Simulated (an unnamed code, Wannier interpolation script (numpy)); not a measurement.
# PtRh: Hall response under strain, part 2 of 2

Aim: follow the Hall conductivities of PtRh as the cell is strained.

unnamed code; PBEsol, plane waves, spinors with spin–orbit coupling; Wannier interpolation.

So far, spin Hall conductivity: step 4 (Berry-phase sums) 1284; step 7 (interpolation on dense meshes) 1046.

## (8) The state with spin–orbit coupling, the unnamed code

Level of this step: PBEsol plane-wave DFT on spinors with spin-orbit coupling, PAW potentials (unnamed code).

The cell is changed (axial strain +0.080, counted from the unstrained cell), and the chain is run anew.

The cell differs from the one that the last finished run ended in (a 4.907 → 5.068 Å, b 4.907 → 5.068 Å, c 4.907 → 5.068 Å, α 31.8 → 30.2°, β 31.8 → 30.2°, γ 31.8 → 30.2°).

Input file input.yaml:

```yaml
crystal:
  lattice:
    - [1.31853393, 0.76125592, 4.83433922]
    - [-1.31853393, 0.76125592, 4.83433922]
    - [0.0, -1.52251184, 4.83433922]
  atoms:
    - { symbol: Rh, position: [0.5, 0.5, 0.5] }
    - { symbol: Pt, position: [0.0, 0.0, 0.0] }
kpoints:
  mp_grid: { grid: [9, 9, 9] }
  band_path:
    path:
      - [0.0, 0.0, 0.0]
      - [0.5, 0.5, 0.5]
      - [0.8168024574, 0.1831975426, 0.5]
      - [0.4999999999, -0.1831975424, 0.1831975425]
      - [0.5, 1.0e-10, -1.0e-10]
      - [0.0, 0.0, 0.0]
    npoints: 15
scf:
  occupations: { method: fermi_dirac, width: 0.05 }
  n_extra_bands: 19
  max_iter: 120
hamiltonian:
  xc: pbesol
magnetization:
  noncollinear: true
  spin_orbit: true
output:
  write_bands: true
  eigenvalues: true
checkpoint:
  write: ck
```

The run is started by

```console
$ dft run input.yaml --threads 4 --pin off --max-ram 9216MiB --backend cpu --events-out ev --progress --plain --runs-dir out
```

Numbers of over 12 decimals in the logs are rounded to 6 here.

What it wrote:

```text
[...]
Crystal: 2 atoms, lattice volume = 29.115 Å³
Basis set: ecut = 420 eV, 587 PW (Γ), FFT grids on a1−a3, a2−a3, a3
Bands: 54, of which v1, the nominal top of the filled ones, is band 35 counted from 1 (34 counted from 0)
Symmetry: 12 space group operations + 12 with time reversal
[...]
k-points: 85 of 729
[...]
k-point 0: bands = [... 31 lower, 21.2573, 21.5025, 21.5025, 21.6493, 21.6493, 22.6395, 22.6395, 22.9745, ... 15 higher]
  k-point 1: bands = [... 31 lower, 20.2394, 21.1877, 21.1877, 21.5104, 21.5104, 22.6615, 22.6615, 24.4281, ... 15 higher]
  k-point 2: bands = [... 31 lower, 20.5103, 20.7466, 20.7466, 21.6976, 21.6976, 22.3616, 22.3616, 26.1855, ... 15 higher]
  k-point 84: bands = [... 31 lower, 20.3317, 21.1284, 21.1284, 21.6033, 21.6033, 22.3825, 22.3825, 22.5694, ... 15 higher]
[key lines of the parts left out:]
SCF converged after 10 iterations
Magnetization: |M| = 0.0000 μB,  M = (+0.0000, +0.0000, +0.0000) μB
Free energy (F): -18758.099644 eV
Fermi energy:    22.561763 eV
```

Elapsed: 6.2 s, on 4 threads of Intel Xeon Platinum 8488C (Sapphire Rapids), shared host; peak memory 0.72 GiB.

Read from the output:

| Item | Value |
| --- | --- |
| Fermi energy | 22.56 eV |

The run, held to time reversal, converged; its Fermi energy lies at 22.56 eV on this program's zero.

## (9) Wannier functions

The Wannier step is made anew for this run.

Trial orbitals: Rh 5s, Rh 5p, Rh 4d, Pt 6s, Pt 6p and Pt 5d (36 spinor functions). The windows are counted from the Fermi energy of the run before: outer to 41.7 eV above it, frozen to 3.0 eV.

input.yaml, the sections that differ from step 8:

```yaml
kpoints:
  mp_grid: { grid: [9, 9, 9] }
checkpoint:
  read: ck
output:
  wannier:
    kmesh: [6, 6, 6]
    projections:
      - { species: Rh, l: s, shell: 5 }
      - { species: Rh, l: p, shell: 5 }
      - { species: Rh, l: d, shell: 4 }
      - { species: Pt, l: s, shell: 6 }
      - { species: Pt, l: p, shell: 6 }
      - { species: Pt, l: d, shell: 5 }
    seedname: w
    disentanglement: { window: [12.68, 64.29], frozen_window: [12.68, 25.56] }
# crystal, scf, hamiltonian, magnetization: as in step 8
```

What it wrote:

```text
[...]
Crystal: 2 atoms, lattice volume = 29.115 Å³
Basis set: ecut = 420 eV, 587 PW (Γ), FFT grids on a1−a3, a2−a3, a3
Bands: 54, of which v1, the nominal top of the filled ones, is band 35 counted from 1 (34 counted from 0)
Symmetry: 12 space group operations + 12 with time reversal
[...]
k-points: 85 of 729
[...]
k-point 0: bands = [... 31 lower, 21.2573, 21.5025, 21.5025, 21.6493, 21.6493, 22.6395, 22.6395, 22.9745, ... 15 higher]
  k-point 1: bands = [... 31 lower, 20.2394, 21.1877, 21.1877, 21.5104, 21.5104, 22.6615, 22.6615, 24.4281, ... 15 higher]
  k-point 2: bands = [... 31 lower, 20.5103, 20.7466, 20.7466, 21.6977, 21.6977, 22.3617, 22.3617, 26.1855, ... 15 higher]
  k-point 84: bands = [... 31 lower, 20.3317, 21.1284, 21.1284, 21.6033, 21.6033, 22.3826, 22.3826, 22.5694, ... 15 higher]
[key lines of the parts left out:]
SCF converged after 3 iterations
Magnetization: |M| = 0.0000 μB,  M = (+0.0000, +0.0000, +0.0000) μB
Free energy (F): -18758.099644 eV
Fermi energy:    22.561793 eV
```

It took 28 s on 4 threads; peak memory 1.6 GiB; 82 s of CPU time.

The run wrote the overlaps, projections and energies for the next step.

## (10) Sums over the zone

The script again builds its own model from the overlaps and sums it.

Input file berry.in:

```
seed = w
model = projections
fermi_energy = 22.56176
temperature = 300
threads = 4
electrons = 19
meshes = 18 18 18  36 36 36  54 54 54
reduce_mesh = true
outer_window = 12.68 63.99
frozen_window = 12.68 25.56
subspace_iterations = 15
spread_steps = 150
start = atomic
l_leaves_out = 2 5  # p shells of the metals
broadening = 0.1
bands_file = bands.tsv
path = 0 0 0  0.5 0.5 0.5  0.81680246 0.18319754 0.5  0.5 -0.18319754 0.18319754  0.5 1e-10 -1e-10  0 0 0
check_window = 1.5
```

The run is started by

```console
$ python berry.py berry.in
```

What it wrote:

```text
Wannier interpolation of Berry-phase quantities

 bands 90, functions 36, k-points 216 (6 6 6), neighbours 8
 states in the outer window: 64 to 72; frozen: 20 to 24
 subspace: Omega_I = 28.8465 A^2 after 15 iterations; least singular value of the projections 4.67e-02; spread descent 88 steps; share on the trial orbitals 0.9926
 total spread 46.7224 A^2
   n      centre (A)                     spread (A^2)
   1    0.0002    0.0003    7.2514     1.6689
   2    0.0000   -0.0003    7.2513     1.6689
   3    0.0000    0.0000    7.2516     2.0219
   4    0.0000    0.0000    7.2518     2.0219
   5   -0.0002    0.0000    7.2515     2.1748
   6    0.0000    0.0000    7.2515     2.1748
[...]
sums are averaged over 24 operations of the point group (12 with time reversal)
 Fermi level of the model for 19 electrons at 300 K: 22.5537 eV (-8 meV from the typed one)

 bands on the path within 1.5 eV of the Fermi level: miss against the run's own, r.m.s. 3.8 meV, largest 33 meV (940 levels)
 model ready after 51 s

 anomalous Hall conductivity at the Fermi level (S/cm)
   mesh            T = 0: yz          zx          xy    |  T: yz          zx          xy       seconds   points summed
   18   18   18          0.0         0.0         0.0  |         0.0         0.0         0.0       5.1      5832
   36   36   36          0.0         0.0         0.0  |         0.0         0.0         0.0       5.7      6912
   54   54   54          0.0         0.0         0.0  |         0.0         0.0         0.0      14.9     18360
 mesh 18 18 18: spin Hall z:xy x:yz y:zx     804.8    1611.3    1530.0; orbital    3186.8    1532.6    2533.4; Nernst   0.000   0.000   0.000
 mesh 36 36 36: spin Hall z:xy x:yz y:zx     886.1    1846.1    1744.9; orbital    3059.7    1630.4    2700.8; Nernst   0.000   0.000   0.000
 mesh 54 54 54: spin Hall z:xy x:yz y:zx     901.6    1825.4    1724.0; orbital    3039.7    1562.8    2655.2; Nernst   0.000   0.000   0.000
 largest part removed by the averaging on the shifted mesh 18 18 18 (noise of model and mesh): ahc 0, shc 133, ohc 259

 at the Fermi level, T = 300 K: states below 19.001, density of states 3.482 /eV a cell
[...]
plasma energies xx yy zz (eV):    7.895    7.895    6.054
[...]
spin Hall conductivity ((hbar/e) S/cm); rows current, columns field
   x         4.6        0.0        0.0
             0.0       -4.6     1825.4
             0.0    -1724.0        0.0
   y         0.0       -4.6    -1825.4
            -4.6        0.0        0.0
          1724.0        0.0        0.0
   z         0.0      901.6        0.0
          -901.6        0.0        0.0
             0.0        0.0        0.0
 orbital (atom-centred) Hall conductivity ((hbar/e) S/cm); rows current, columns field
   x      1141.2        0.0        0.0
             0.0    -1141.2     1562.8
             0.0    -2655.2        0.0
   y         0.0    -1141.2    -1562.8
         -1141.2        0.0        0.0
          2655.2        0.0        0.0
   z         0.0     3039.7        0.0
         -3039.7        0.0        0.0
             0.0        0.0        0.0
[...]
done after 77 s
```

Run time: 77 s. Hardware: 4 threads; peak memory 1.1 GiB.

The model follows the run's bands within 1.5 eV of the Fermi energy to 3.8 meV r.m.s. and 33 meV at worst, inside the 50 and 400 meV that were set as limits.

On the meshes from coarse to fine the spin Hall component z:xy at 300 K reads 805, 886 and 902 (hbar/e) S/cm. The last step changes it by about 2 %.

## (11) Side by side

```csv
run,spin Hall conductivity ((hbar/e) S/cm),"miss along the path near the Fermi energy, r.m.s. (eV)",core-minutes
unstrained,1284,0.00253,7.0
axial strain +0.040,1046,0.00265,7.2
axial strain +0.080,902,0.00382,7.4
```

The runs together, line y:zx. Table of spin Hall conductivity, y:zx by shift of the Fermi energy, zero at the neutral filling; values in (hbar/e) S/cm:

```csv
shift of the Fermi energy (eV),unstrained,axial strain +0.040,axial strain +0.080
-1.50,360,563,605
-1.40,162,379,570
-1.30,30.9,261,503
-1.20,139,235,485
-1.10,227,324,537
-1.00,346,465,590
-0.90,501,603,699
-0.80,673,753,884
-0.65,944,1032,1185
-0.55,1122,1164,1373
-0.45,1169,1339,1533
-0.35,1247,1475,1795
-0.25,1307,1708,1833
-0.15,1589,1866,1765
-0.05,1823,1914,1732
0.00,1901,1936,1724
0.05,1963,1935,1719
0.15,1971,1836,1595
0.25,1907,1656,1394
0.35,1807,1444,1206
0.45,1689,1264,1112
0.55,1521,1210,1122
0.65,1286,1189,1129
0.80,963,1013,1010
0.90,868,862,878
1.00,680,676,724
1.10,583,580,611
1.20,534,524,531
1.30,495,478,484
1.40,459,442,444
1.50,429,412,410
```

The three components z:xy, x:yz and y:zx, in (ħ/e) S/cm:

```csv
run,z:xy,x:yz,y:zx
unstrained,1284,1882,1901
axial strain +0.040,1046,1884,1936
axial strain +0.080,902,1825,1724
```

## (12) Results

* spin Hall conductivity z:xy, unstrained: 1284 (hbar/e) S/cm
* spin Hall conductivity z:xy, axial strain +0.040: 1046 (hbar/e) S/cm
* spin Hall conductivity z:xy, axial strain +0.080: 902 (hbar/e) S/cm

What this shows: The component that moves most, z:xy, spans 902 to 1284 (ħ/e) S/cm over the 3 runs whose values stand. Atoms moved with the cell and were not relaxed. The key l_leaves_out is set in some of the runs alone, so the orbital Hall values in their logs rest on different operators. Axial strain changes the main axis by the stated share at fixed volume. Only the intrinsic part is computed; wherever there are carriers, scattering adds side-jump and skew parts of either sign. The cell comes from a database of computed structures and need not be a phase that has been made.

[Logs and program files are shortened in this print: banners, set-up blocks, solver, clock and traceback lines can be left out without a mark of their own.]

[Logs are printed without paths, hosts, clocks, repeated set-up lines and the standing remarks that a program may print on its own settings, such as how far it seeks lower states.]

[Hosts, paths, dates, database ids (printed as entryN), source tags and the programs' standing remarks are cut or masked in the printed files.]

[Where a cell is said to come from a database of computed structures, the database is the Materials Project.]

[Lattice constants of own cells that a recipe calls measured were typed without a cited source.]
